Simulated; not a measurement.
# G0W0 on several functionals: ZnGeP2 (I-42d), part 2 of 2

How much of the starting functional survives in the G0W0 gap of ZnGeP2 (I-42d)?

G0W0 on several functionals, plane waves, PAW. Known limits of the many-body steps: not at the basis limit; no spin-orbit coupling.

So far. Step 2 (G0W0 on PBE): The gap on the mesh goes from 1.20 eV to 1.82 eV, a correction of +0.62 eV, though a band edge has moved to another state.

The database entry behind the starting cell differs from later determinations by our own check (c about 0.5 % long), so it need not match the best structure at ambient conditions.

In doubt: masses and optical values from hybrid runs of this build are listed as unsure (steps 3, 4), which bears on the screening that GW takes from such a start.

## (3) G0W0 on HSE06

The same correction from a different start measures what one shot leaves open.

This step: G0W0 on HSE06, plane waves, PAW.

input.yaml

```yaml
crystal:
  lattice:
    - [-2.73, 2.73, 5.38]
    - [2.73, -2.73, 5.38]
    - [2.73, 2.73, -5.38]
  atoms:
    - { symbol: Zn, position: [0.0, 0.0, 0.0] }
    - { symbol: Zn, position: [0.75, 0.25, 0.5] }
    - { symbol: Ge, position: [0.5, 0.5, 0.0] }
    - { symbol: Ge, position: [0.25, 0.75, 0.5] }
    - { symbol: P, position: [0.375, 0.3778799897, 0.5028799897] }
    - { symbol: P, position: [0.6221200103, 0.125, 0.9971200103] }
    - { symbol: P, position: [0.875, 0.8721200103, 0.4971200103] }
    - { symbol: P, position: [0.1278799897, 0.625, 0.0028799897] }
kpoints:
  mp_grid: { grid: [4, 4, 4] }
hamiltonian:
  xc: hse06
scf:
  occupations: { method: fixed }
gw:
  n_empty_bands: 443
  ecut_chi: 114
  qp_bands: [v2, c2]
  qp_kpoints: band_edges
  screening: { model: contour_deformation }
```

On the command line:

```sh
$ dft run input.yaml --threads 3 --pin off --max-ram 92160MiB --backend cuda --events-out ev --progress --plain --runs-dir out --devices 1 --max-vram 13GiB
```

Numbers of over 12 decimals in the logs are rounded to 6 here.

Log:

```text
GPUs: using 1 of 1 available (devices: 1).
[...]
davidson cushion auto → on  (no smearing: the cushion is to keep the highest requested band from converging to the state above it; pin scf.eigensolver.cushion to override)
[...]
GPU FFT provider: cuFFT
GPU libraries: cuBLAS 13.8.2, cuFFT 12.4.0, cuSOLVER 12.3.4
Crystal: 8 atoms, lattice volume = 160.386 Å³
Basis set: ecut = 420 eV, 3081 PW (Γ)
Bands: 44, of which v1, the nominal top of the filled ones, is band 36 counted from 1 (35 counted from 0)
Symmetry: 8 space group operations
[...]
k-points: 13 of 64 (time reversal used)
[...]
GPU buffer pool allocated for 91125 grid points (all kernels)
[...]
SCF iter   1: F=—  HF=-18252.557663 eV  |F-HF|=—  |Δ(HF+E_count)|=         —  Δρ=1.24e-3  dr2=1.62e-3  ethr=1.77e-3  ⟨swp⟩=9.5  Hψ=2856  notcnv=0
[...]
SCF iter   3: F=-18252.558940 eV  HF=-18252.558899 eV  |F-HF|=4.06e-5  |Δ(HF+E_count)|=   4.11e-4  Δρ=2.56e-4  dr2=5.06e-5  ethr=6.93e-8  ⟨swp⟩=3.1  Hψ=2905  notcnv=0
SCF 1 stopped early in 3 iterations: F = -18252.558940 eV  dr2 = 5.06e-5
[...]
GPU FFT provider: cuFFT
GPU libraries: cuBLAS 13.8.2, cuFFT 12.4.0, cuSOLVER 12.3.4
[...]
GPU buffer pool allocated for 91125 grid points (all kernels)
[...]
Free energy (F): -18256.316512 eV
Frozen-core exchange: fock
[...]
Internal energy: -18256.316512 eV  (E = F + TS)
E sigma→0 (E₀):  -18256.316512 eV
Fermi energy:    6.880907 eV
[...]
--- Band table (eV; the first three rows and the last of 13) ---
  k-point 0: bands = [... 32 lower, 4.0833, 6.8030, 6.8030, 6.8809, 8.9256, 9.1603, 9.2608, 10.9015]
  k-point 1: bands = [... 32 lower, 4.6054, 5.0091, 5.5133, 6.5396, 9.4604, 9.8262, 10.7329, 11.4407]
  k-point 2: bands = [... 32 lower, 5.5871, 5.5871, 6.0492, 6.0492, 8.8873, 8.8873, 10.7901, 10.7901]
  k-point 12: bands = [... 32 lower, 4.8146, 4.8146, 5.3920, 5.3920, 8.8306, 8.8306, 9.0178, 9.0178]
  guard bands above this table: 4 of the run's 44 bands. The solve was not asked for them (output.publish_guard_bands: true or output.eigenvalues: true publishes all)
[...]
0    35      6.8030   -17.7460     1.2468   -16.3193  0.7865     6.6228     6.6231  root
     0    36      6.8809   -17.7085     1.2502   -16.2780  0.7863     6.7004     6.7007  root
     0    37      8.9256    -7.2775    -3.5738   -10.7580  0.8090     8.8323     8.8322  root
     0    38      9.1603   -10.7308    -3.9266   -14.7665  0.7937     9.2694     9.2692  root
     1    35      5.5133   -16.7569     1.6436   -14.9339  0.7765     5.3335     5.3339  root
     1    36      6.5396   -17.5774     1.3566   -16.0404  0.7844     6.3590     6.3593  root
     1    37      9.4604    -8.1271    -3.7347   -11.8384  0.8011     9.4371     9.4371  root
     1    38      9.8262   -10.1518    -3.8965   -14.1404  0.7868     9.9183     9.9182  root
[...]
12    35      5.3920   -16.8347     1.8100   -14.8499  0.7742     5.2168     5.2172  root
    12    36      5.3920   -16.8347     1.8100   -14.8499  0.7742     5.2168     5.2172  root
    12    37      8.8306    -8.6814    -3.5779   -12.2766  0.8006     8.8479     8.8479  root
    12    38      8.8306    -8.6814    -3.5779   -12.2766  0.8006     8.8479     8.8479  root
```

Wall time 92 s (1 × NVIDIA H100 80GB HBM3 (shared by 6 runs) with 3 threads of AMD EPYC 7R13 (Zen 3), shared host); peak memory 2.3 GiB.

This step gave:

* bands summed: 479
* RPA ε∞ on this mesh (eigenvalues): 8.544, 8.544, 8.695
* plane waves in the screening matrix: 445
* q-points in the mesh: 64
* G0W0 gap on the mesh: 2.132 eV
* k of the valence top: 0, 0, 0
* k of the conduction bottom: 0, 0, 0
* starting gap on the mesh: 1.950 eV
* Z at the valence top: 0.7863
* Z at the conduction bottom: 0.8090
* least direct G0W0 gap on the computed points: 2.132 eV

Against the run with 4×4×4 mesh, 443 empty bands, screening to 114 eV on PBE, the gap moves by +0.31 eV, while the start moved by +0.75 eV.

## (4) G0W0 on PBE0

This step: G0W0 on PBE0, plane waves, PAW.

input.yaml: that of step 3 with these lines changed.

```diff
@@ -17,3 +17,3 @@
 hamiltonian:
-  xc: hse06
+  xc: pbe0
 scf:
```

Log:

```text
GPUs: using 1 of 1 available (devices: 1).
[...]
GPU FFT provider: cuFFT
GPU libraries: cuBLAS 13.8.2, cuFFT 12.4.0, cuSOLVER 12.3.4
Crystal: 8 atoms, lattice volume = 160.386 Å³
Basis set: ecut = 420 eV, 3081 PW (Γ)
Bands: 44, of which v1, the nominal top of the filled ones, is band 36 counted from 1 (35 counted from 0)
Symmetry: 8 space group operations
[...]
k-points: 13 of 64 (time reversal used)
[...]
1    37      9.7936    -8.1024    -3.6488   -11.4873  0.8139     9.5302     9.5297  root
     1    38     10.1573   -10.1284    -3.8180   -13.8078  0.8008    10.0188    10.0186  root
[...]
12    35      5.0242   -16.8545     1.7210   -15.2245  0.7895     5.1151     5.1152  root
    12    36      5.0242   -16.8545     1.7210   -15.2245  0.7895     5.1151     5.1152  root
    12    37      9.1578    -8.6505    -3.5008   -11.9286  0.8135     8.9354     8.9350  root
    12    38      9.1578    -8.6505    -3.5008   -11.9286  0.8135     8.9354     8.9350  root
[key lines of the parts left out:]
Free energy (F): -18257.177150 eV
Fermi energy:    6.551165 eV
```

Elapsed: 83 s, on 1 × NVIDIA H100 80GB HBM3 (shared by 6 runs) with 3 threads; peak memory 2.3 GiB.

Numbers from this step:

```yaml
bands_summed: 479
rpa_eps_infinity_on_this_mesh_eigenvalues: 7.426, 7.426, 7.525
plane_waves_in_the_screening_matrix: 445
g0w0_gap_on_the_mesh: 2.294 eV
k_of_the_valence_top: 0, 0, 0
k_of_the_conduction_bottom: 0, 0, 0
starting_gap_on_the_mesh: 2.607 eV
least_direct_g0w0_gap_on_the_computed_points: 2.294 eV
```

Against the run with 4×4×4 mesh, 443 empty bands, screening to 114 eV on HSE06, the gap moves by +0.16 eV, while the start moved by +0.66 eV.

## (5) The starts together

All on the 4×4×4 mesh with 443 empty bands and screening to 114 eV. Times are wall times on 1 × NVIDIA H100 80GB HBM3 (shared by 6 runs) with 3 threads of AMD EPYC 7R13 (Zen 3), shared host, good to a factor of about two.

| start | starting gap (eV) | shift (eV) | G0W0 gap (eV) | RPA ε∞ (harmonic mean) | Z (valence, conduction) | time |
| --- | --- | --- | --- | --- | --- | --- |
| PBE | 1.20 | +0.62 | 1.82 | 12.87 | 0.76, 0.77 | 39 s |
| HSE06 | 1.95 | +0.18 | 2.13 | 8.59 | 0.79, 0.81 | 92 s |
| PBE0 | 2.61 | −0.31 | 2.29 | 7.46 | 0.80, 0.82 | 83 s |

The parts of the quasiparticle energy at the two band edges (eV; QP = start + Σx + Σc − Vxc):

| run | edge | start | Σx | Σc | Vxc | Z | QP |
| --- | --- | --- | --- | --- | --- | --- | --- |
| PBE | valence top | 7.33 | -18.13 | 1.36 | -16.29 | 0.76 | 6.86 |
| PBE | conduction bottom | 8.58 | -9.36 | -3.62 | -13.07 | 0.77 | 8.68 |
| HSE06 | valence top | 6.88 | -17.71 | 1.25 | -16.28 | 0.79 | 6.70 |
| HSE06 | conduction bottom | 8.93 | -7.28 | -3.57 | -10.76 | 0.81 | 8.83 |
| PBE0 | valence top | 6.55 | -17.73 | 1.19 | -16.60 | 0.80 | 6.62 |
| PBE0 | conduction bottom | 9.25 | -7.27 | -3.49 | -10.43 | 0.82 | 8.92 |

For a hybrid start, Vxc holds its share of exact exchange. Where G0W0 reorders the edges (PBE, HSE06 and PBE0), the two states listed lie further apart at the start than the starting gap.

## (6) Results

```yaml
g0w0_pbe: 1.82 eV (start 1.20 eV)
g0w0_hse06: 2.13 eV (start 1.95 eV)
g0w0_pbe0: 2.29 eV (start 2.61 eV)
known_limits: not at the basis limit; no spin-orbit coupling
```

**Reading.** The starting gaps span 1.41 eV and the G0W0 gaps 0.47 eV. Between PBE and PBE0, 0.47 eV of the 1.41 eV survives, 34 %. PBE0 screens less than PBE (ε∞ 7.46 against 12.87). Of the 0.47 eV by which its G0W0 gap is higher, the correlation part gives +0.29 eV, and exchange with the one-particle terms, which follow the orbitals, +0.19 eV. On PBE0 the correction is negative: that start lies above its own G0W0 value. The smallest correction, +0.18 eV, is on HSE06, the start nearest to reproducing itself. Bands and cutoff are finite, so the gap is not at the basis limit. The miss can reach some tenths of an eV and take either sign; the mesh is an error of its own. The program warns that the mesh is coarse for exact exchange, which bears on the hybrid start's gap. The many-body steps are scalar-relativistic: spin-orbit coupling is not in them.

[Paths, hosts, dates, memory and timing lines, banners, echoed tables and standing remarks are left out of the program output.]

[Logs are printed without paths, hosts, clocks, repeated set-up lines and the standing remarks that a program may print on its own settings, such as how far it seeks lower states.]

[Runs of the session that timed out or met a known fault of the program may be left out.]

[Cells called generated may have been cut or substituted from an entry of the Crystallography Open Database or the Materials Project.]

[Hosts, paths, dates, database ids (printed as entryN), source tags and the programs' standing remarks are cut or masked in the printed files.]
